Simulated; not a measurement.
# LiF (Fm-3m): V_F-H, q = 0, part 2 of 2

Aim: the structure, spin and electronic states of V_F-H in LiF (Fm-3m) with charge 0. The model is a cell of 54 host atoms with 1 F taken out and 1 H put in.

Plane-wave PAW DFT, PBEsol; relaxation and single points of a defect supercell.

So far. Step 2 (Relaxing the atoms, PBEsol): Neighbours of the added atoms: H54: Li52 1.76, F45 1.85, F29 1.85 Å.

## Step 3: Single point

Level of this step: plane-wave PAW DFT, PBEsol; single point of a neutral defect supercell on the structure relaxed with PBEsol; PAW set soft_1.

Defect states can disperse in a cell of this size, so the energy is taken again at a 2×2×2 shifted mesh, on the relaxed structure. This run also reports how far each state near the gap is spread, and the spin density at the nuclei.

The sampling is now a 2×2×2 shifted mesh.

q0_M2.point/input.yaml

```yaml
crystal:
  checkpoint: "../q0_M2.relax.run"
  host: checkpoint
basis:
  ecutwfc: 420
  xc_grid: 2
hamiltonian:
  xc: pbesol
  pseudopotentials: { kind: paw, paw: { folder: soft_1 }, xc_functional: pbe }
kpoints:
  mp_grid: { grid: [2, 2, 2], shift: [0.5, 0.5, 0.5] }
magnetization:
  spin_polarized: true
  initial_magnetization: 2
  spin_locking: { lock_magnetization: hard }
scf:
  occupations: { method: fermi_dirac, width: 0.01 }
  max_iter: 60
output:
  forces: true
  eigenvalues: true
  charged_corrections:
    epsilon: 2.09
    static_epsilon: 9.46
    defect_position: [0.5, 0.5, 0.5]
  eigenstates: { localisation: true }
  populations: true
  efg: {}
  band_densities: [{ bands: [v1, v1] }, { bands: [c1, c1] }]
  write_density: true
  write_potential: true
  volumetric_format: npy
  elf: true
checkpoint:
  read: "../q0_M2.relax.run"
  write: "../q0_M2.point.run"
  compress: false
  write_wavefunctions: false
  write_every: 100000
```

The run is started by

```bash
dft run input.yaml --threads 4 --pin off --max-ram 7536MiB --backend cpu --events-out ev --progress --plain --runs-dir out
```

Numbers of over 12 decimals in the logs are rounded to 6 here.

The log of the run:

```text
[...]
crystal.checkpoint: the structure is that of <dir>, a `relax` run, at its step 12: its result, under pbesol at a charge of 0 e; 54 atoms read, 0 with a starting moment; crystal.structure_sha256 for this input is
[...]
Crystal: 54 atoms, lattice volume = 434.138 Å³
Basis set: ecut = 420 eV, 8441 PW (Γ), exchange–correlation on 120×120×120 points (8 copies of the dense FFT grid, shifted against one another)
Bands: 187, of which v1, the nominal top of the filled ones, is band 132 counted from 1 (131 counted from 0)
Symmetry: 1 space group operations
[...]
k-points: 4 of 8 (time reversal used)
[...]
Starting moments: Σ|m| = 2 μB on 54 of 54 sites; this step starts from the density that it was given
[...]
SCF iter   7: F=-26384.356667 eV  HF=-26384.356667 eV  |F-HF|=3.02e-9  |Δ(HF+E_count)|=   1.66e-8  Δρ=7.88e-7 (↑7.88e-7 ↓6.34e-7)  dr2=8.22e-9  dr2_m=4.66e-10  M=2.000 μB ∫|m|=2.033 μB  ethr=2.36e-11  ⟨swp⟩=6.5  Hψ=6268  notcnv=0
SCF 1 converged in 7 iterations: F = -26384.356667 eV  dr2 = 8.22e-9
[...]
SCF converged after 7 iterations
Stability checked in part: among states of this total moment the steps that led to this state did not find it unstable. No probe was made; neither looks for a lower state of another moment (fixed_total_moment; see scf.lower_state_search)
Magnetization: 2.0000 μB (133.0000 up, 131.0000 down)
Absolute magnetization: 2.0321 μB (∫|ρ↑−ρ↓|, with the PAW one-centre terms)
[...]
Per-site moments (μB) at R_I (Å): [(4.315630784488226e-5, 0.824176), (0.000334967, 0.819211), (0.000345711, 0.821306), [... 51 left out ...]
Free energy (F): -26384.356667 eV
[...]
Internal energy: -26384.356667 eV  (E = F + TS)
E sigma→0 (E₀):  -26384.356667 eV
Fermi energy:    6.849084 (↑ 8.938517, ↓ 3.532665) eV
[...]
--- Forces (eV/Å), atoms counted from 1 ---
  atom   1  Li    -0.00146424    -0.00110337    -0.00146500
  atom   2  F      0.00137913     0.00205082     0.00146481
  [... 13 atoms left out ...]
  atom  16  F      0.01089045    -0.00747739     0.00342980
  [... 11 atoms left out ...]
  atom  28  Li    -0.00120584    -0.00124601     0.02758083
  [... 2 atoms left out ...]
  atom  31  F      0.00343910    -0.00753086     0.01089442
  atom  32  Li    -0.00121868     0.02791785    -0.00115260
  [... 1 atom left out ...]
  atom  34  Li    -0.03699390     0.01386951     0.01373748
  [... 8 atoms left out ...]
  atom  43  F     -0.00818712     0.00295085     0.01121262
  atom  44  Li     0.02771892    -0.00141423    -0.00121021
  [... 1 atom left out ...]
  atom  46  Li     0.01454883    -0.03785471     0.01426622
  [... 3 atoms left out ...]
  atom  50  Li     0.01376959     0.01364648    -0.03701725
  [... 3 atoms left out ...]
  atom  54  H      0.00963439     0.00719849     0.00975690
  max |Σ_I F_I| component: 1.77e-5 eV/Å
--- PAW observables at the nuclei: V_zz in 10²¹ V/m², potentials from the cell's mean, atoms counted from 1 ---
  [... 30 lines on atoms farther from the defect left out ...]
  atom  16  F  V_zz =    +0.252337   η = 0.6453   by run symmetry: allowed
            electrostatic potential = -734.550193 V   contact ρ = 3115.047161 e/Å³   contact ρ_s (e/Å³): all electrons +0.232577, valence +0.254944
  [... 22 lines on atoms farther from the defect left out ...]
  atom  28  Li V_zz =    -0.046942   η = 0.0610   by run symmetry: allowed
[...]
atom  31  F  V_zz =    +0.252320   η = 0.6451   by run symmetry: allowed
[...]
atom  32  Li V_zz =    -0.046881   η = 0.0601   by run symmetry: allowed
[...]
atom  34  Li V_zz =    -0.038691   η = 0.6856   by run symmetry: allowed
[...]
atom  43  F  V_zz =    +0.253473   η = 0.6578   by run symmetry: allowed
[...]
atom  44  Li V_zz =    -0.046926   η = 0.0606   by run symmetry: allowed
[...]
atom  46  Li V_zz =    -0.039013   η = 0.6860   by run symmetry: allowed
[...]
atom  50  Li V_zz =    -0.038709   η = 0.6845   by run symmetry: allowed
[...]
atom  54  H  V_zz =    +0.203153   η = 0.0285   by run symmetry: allowed
[...]
--- Band table (eV; the first three rows and the last of 8) ---
[...]
[... further k-points left out ...]
--- Löwdin populations: 54 sites ---
  site symbol       q [e]    m [muB]
     0     Li      2.2202     0.0007
     1      F      7.7196     0.0004
  [... 13 atoms left out ...]
    15      F      7.7215     0.0089
  [... 11 atoms left out ...]
    27     Li      2.3158     0.1234
  [... 2 atoms left out ...]
    30      F      7.7215     0.0089
    31     Li      2.3159     0.1235
  [... 1 atom left out ...]
    33     Li      2.2719     0.0792
  [... 8 atoms left out ...]
    42      F      7.7215     0.0089
    43     Li      2.3158     0.1234
  [... 1 atom left out ...]
    45     Li      2.2716     0.0791
  [... 3 atoms left out ...]
    49     Li      2.2719     0.0792
  [... 3 atoms left out ...]
    53      H      1.1091     0.7034
  spilling = 0.006874 (of n_electrons = 264.000000)
--- Band densities, each state counted as filled ---
  window                                       electrons  max residual (eV)  cut levels
  bands: [v1, v1]                    1.000000 + 1.000000             4.3e-4           0
  bands: [c1, c1]                    1.000000 + 1.000000             6.7e-5           0
```

It took 55 s on 4 threads of Arm Neoverse V2, shared host; peak memory 1.9 GiB.

In the SCF lines HF is the Harris–Foulkes energy and dr2 the Hartree energy of the density residual, in eV; the loop may stop once dr2 is under the threshold and the program's other checks hold. Hψ counts applications of the Hamiltonian.

Under PBEsol at a 2×2×2 shifted mesh the largest force component on this structure is 0.04 eV/Å.

From eigenstates.tsv, first k-point; energies on the run's zero. The participation number counts the atoms that a state is spread over, of 54; bands count from 0.

| spin | band | energy (eV) | occupation | participation | largest share on | share |
| --- | --- | --- | --- | --- | --- | --- |
| down | 125 | 0.646 | 1.00 | 16.5 | F10 | 0.13 |
| down | 126 | 0.711 | 1.00 | 18.9 | F20 | 0.09 |
| down | 127 | 0.714 | 1.00 | 19.9 | F53 | 0.11 |
| down | 128 | 0.715 | 1.00 | 19.9 | F53 | 0.11 |
| down | 129 | 0.843 | 1.00 | 11.9 | F33 | 0.14 |
| down | 130 | 0.844 | 1.00 | 11.7 | F8 | 0.16 |
| down | 131 | 6.214 | 0.00 | 3.8 | H54 | 0.48 |
| down | 132 | 9.234 | 0.00 | 14.4 | Li28 | 0.12 |
| down | 133 | 10.466 | 0.00 | 47.7 | Li1 | 0.04 |
| down | 134 | 11.390 | 0.00 | 47.5 | F22 | 0.03 |
| down | 135 | 11.494 | 0.00 | 41.6 | Li32 | 0.04 |
| up | 127 | 0.686 | 1.00 | 21.1 | F53 | 0.10 |
| up | 128 | 0.686 | 1.00 | 21.3 | F53 | 0.10 |
| up | 129 | 0.786 | 1.00 | 18.3 | F20 | 0.10 |
| up | 130 | 0.786 | 1.00 | 18.1 | F8 | 0.11 |
| up | 131 | 3.946 | 1.00 | 4.1 | H54 | 0.44 |
| up | 132 | 7.374 | 1.00 | 10.9 | Li28 | 0.14 |
| up | 133 | 10.382 | 0.00 | 48.9 | Li1 | 0.03 |
| up | 134 | 11.189 | 0.00 | 26.8 | Li46 | 0.08 |
| up | 135 | 11.191 | 0.00 | 26.8 | Li34 | 0.07 |
| up | 136 | 11.306 | 0.00 | 44.0 | F10 | 0.04 |
| up | 137 | 11.652 | 0.00 | 46.4 | F53 | 0.04 |

Under PBEsol at the first k-point of a 2×2×2 shifted mesh, the highest filled state is spin up, spread over 11 of 54 atoms, and the lowest empty one, 1.16 eV below it, is spin down, spread over 4 of 54 atoms.

Valence electrons by atom (Löwdin), nearest atoms first, with the excess over far atoms of the same element, which can also hold differences between inequivalent host sites (the log counts sites from 0):

```
atom  distance from the centre (Å)  electrons  excess
 H54                          1.91      1.109       -
Li34                          2.05      2.272   0.049
Li50                          2.05      2.272   0.049
Li32                          2.06      2.316   0.093
Li46                          2.06      2.272   0.049
Li28                          2.06      2.316   0.093
Li44                          2.06      2.316   0.093
 F31                          2.85      7.722   0.001
```

The largest moments in the atoms' spheres: H54 0.49, F45 0.09, F29 0.09, F33 0.09, Li32 0.02, Li28 0.02 μB.

Contact couplings A = (2/3) μ0 ge μB gN μN ρs / (2S h), for each element's most abundant magnetic isotope:

```csv
atom,isotope,distance from the centre (Å),contact spin density (e/Å³),A (MHz)
H54,1H,1.91,1.93,638.1
F45,19F,2.93,1.12,349.5
F29,19F,2.93,1.12,349.4
F33,19F,2.92,1.11,345.7
F26,19F,2.87,0.288,89.9
F22,19F,2.87,0.288,89.9
F10,19F,2.87,0.288,89.9
F31,19F,2.85,0.233,72.5
F16,19F,2.85,0.233,72.5
F24,19F,2.85,0.232,72.4
```

Spin density in the ac plane at fractional y = 0.500, through the centre, with atoms of F within 0.45 Å of it.

Ten even steps from '_' (0.00 e/Å³) to '@' (0.28 e/Å³), each cell a mean:
```
________________________________________________
____________________....________________________
______________________--..______________________
______________________**@@..____________________
________..____________==@@--____________________
________________________________________________
________________________________________________
__________________........::--::..______________
________________........::--++++::______________
______________....::::::::--==++--______________
______________....::::::::::----::____--..______
________..______..::------::::::..____@@@@..____
________________..::::----::::....____==**--..__
__________________..::::--::::....__________..__
____________________..::::::::....______________
______________________..........________________
__________________________....__________________
________________________________________________
________________________________________________
________________________..____________..________
________________________________________________
________________________________________________
________________________________________________
________________________________________________
```
Columns run along a (8.5 Å), rows up along c (8.5 Å). Atoms in or near the plane, at fractional coordinates: F at (0.16, 0.16), F at (0.16, 0.50), F at (0.16, 0.83), F at (0.50, 0.16), F at (0.49, 0.86), F at (0.83, 0.16), F at (0.86, 0.49), F at (0.83, 0.83).

Electrostatic potential energy in the ac plane at fractional y = 0.500, through the centre, with atoms of F within 0.45 Å of it. With pseudopotentials it is smooth inside the atoms' cores, unlike the true potential.

Ten even steps from '_' (-39 eV) to '@' (9 eV), each cell a mean:
```
@@@@@@@@@@@@@@@@@@@@@@@@@@@@@@@@@@@@@@@@@@@@@@@@
@@@@##**%%@@@@@@@@%%====##@@@@@@@@@@##**%%@@@@@@
@@%%--..--%%@@@@@@%%::__::##@@@@@@@@==..--##@@@@
@@@@==____--%%@@@@@@--____--@@@@@@@@==____--%%@@
@@@@##::__..##@@@@@@%%--..--%%@@@@@@%%::__..**@@
@@@@@@%%====%%@@@@@@@@@@####@@@@@@@@@@%%====##@@
@@@@@@@@@@@@@@@@@@@@@@@@@@@@@@@@@@@@@@@@@@@@@@@@
@@@@@@@@@@@@@@@@@@@@@@@@@@@@@@@@@@@@@@@@@@@@@@@@
@@@@@@@@@@@@@@@@@@@@@@@@@@@@@@@@@@@@@@@@@@@@@@@@
@@@@####%%@@@@@@@@@@@@@@@@@@@@@@@@@@@@%%@@@@@@@@
@@%%--..--%%@@@@@@@@@@@@@@@@@@@@@@@@##----##@@@@
@@@@==____--%%@@@@@@@@@@@@@@@@@@@@@@##..__::##@@
@@@@##::__..##@@@@@@@@@@@@@@@@@@@@@@@@--____==@@
@@@@@@##==--##@@@@@@@@@@@@@@@@@@@@@@@@%%--::==@@
@@@@@@@@@@@@@@@@@@@@@@@@@@@@@@@@@@@@@@@@@@%%%%@@
@@@@@@@@@@@@@@@@@@@@@@@@@@@@@@@@@@@@@@@@@@@@@@@@
@@@@@@@@@@@@@@@@@@@@@@@@@@@@@@@@@@@@@@@@@@@@@@@@
@@@@####%%@@@@@@@@@@####%%@@@@@@@@@@%%##%%@@@@@@
@@@@==..--%%@@@@@@@@--..--%%@@@@@@@@==..--%%@@@@
@@@@==____--%%@@@@@@==____--%%@@@@@@==____--%%@@
@@@@##::__..##@@@@@@##::__..##@@@@@@%%::__..**@@
@@@@@@##====##@@@@@@@@##==--##@@@@@@@@##==--##@@
@@@@@@@@@@@@@@@@@@@@@@@@@@%%@@@@@@@@@@@@@@%%@@@@
@@@@@@@@@@@@@@@@@@@@@@@@@@@@@@@@@@@@@@@@@@@@@@@@
```
Columns run along a (8.5 Å; values clipped at the 3rd and 97th percentile), rows up along c (8.5 Å). Atoms in or near the plane, at fractional coordinates: F at (0.16, 0.16), F at (0.16, 0.50), F at (0.16, 0.83), F at (0.50, 0.16), F at (0.49, 0.86), F at (0.83, 0.16), F at (0.86, 0.49), F at (0.83, 0.83).

ELF of down spins in the ac plane at fractional y = 0.500, through the centre, with atoms of F within 0.45 Å of it. It is the smooth field of the valence electrons, not physical close to the nuclei.

Ten even steps from '0' (0.00) to '9' (0.80), each cell a mean:
```
145420002676300014542000
379973004999851027997400
389998303998994028999840
179879721797797116987972
038989940389998303898994
004899961048997300489995
000368851014665200036874
001013431001233100001221
145420000000012212331000
279984100000012235787410
289998510000001136999950
169879841000000026997983
038989961000000014898896
104899961000000001489997
100368740000000000037996
000012210011100011101342
035420001466410035642000
279973002799851048997300
289998302899984038999830
169879721698798216987972
038989940389899403898994
004899950048999510489995
000368730003687400037874
000012200110122100001231
```
Columns run along a (8.5 Å), rows up along c (8.5 Å). Atoms in or near the plane, at fractional coordinates: F at (0.16, 0.16), F at (0.16, 0.50), F at (0.16, 0.83), F at (0.50, 0.16), F at (0.49, 0.86), F at (0.83, 0.16), F at (0.86, 0.49), F at (0.83, 0.83).

From the caveats of place-levels on the PBEsol run of this state at a 2×2×2 shifted mesh, each cut to its opening words:

- charge 0 (2 μB): its alignment with the host at atomic sites is doubtful: the cell is too small to show whether the defect's potential has decayed: take a larger one
- charge 0 (2 μB): its moments are held at its close (magnetization.spin_locking), by a field of 0.635 eV a Bohr magneton, and its energy and levels are of the state that this [...]

## Step 4: What came out

- charge: 0
- total moment: 2.00 μB, locked in the input
- energy over the lowest state of this charge, uncorrected: 5.61 eV
- energy gained in the first finished relaxation of this state as set up: 2.45 eV, from the start as set up
- largest displacement from the places given at the start: 1.73 Å
- atoms nearest to the centre: H 1.91, Li 2.05, Li 2.05, Li 2.06, Li 2.06, Li 2.06, Li 2.06 Å
- highest filled state at the first k-point: spin up, spread over 11 of 54 atoms
- lowest empty state at the first k-point: 1.16 eV below it, spin down, spread over 4 of 54 atoms
- largest contact hyperfine coupling: 638 MHz (1H, H54)

What this shows: At charge 0 the cell relaxes by 2.45 eV from its start (a figure that depends in part on that start) in its first finished relaxation; after the last one (PBEsol) atoms stand up to 1.73 Å from the places given at the start; at the first k-point the highest filled state is spread over 11 of 54 atoms and the lowest empty one lies 1.16 eV below it. place-levels (PBEsol) holds charge 0 at 0 μB (lowest) and 2 μB (5.61 eV over the lowest), and puts (+1/0) at 1.90 eV above the valence top, with a gap of 9.06 eV. Another run of this charge, with another spin or start, lies 5.61 eV lower under PBEsol at a 2×2×2 shifted mesh, so this is not the ground state. The energy fell by 2.453 eV from the randomly displaced start; against the sites as typed, H54 ends farthest off, by 1.73 Å. What this leaves open: the images are only 8.5 Å apart; PBEsol makes the gap too small and tends to spread out bound carriers.

[Logs are printed without paths, hosts, clocks, repeated set-up lines and the standing remarks that a program may print on its own settings, such as how far it seeks lower states.]

[Hosts, paths, dates, database ids (printed as entryN), source tags and the programs' standing remarks are cut or masked in the printed files.]

[A defect's name tells the site on which it was built; relaxed atoms can leave that site.]

[For some hosts the program warned that the k-mesh of the response run may be too coarse for force constants and the static dielectric constant; such warnings are not shown here.]
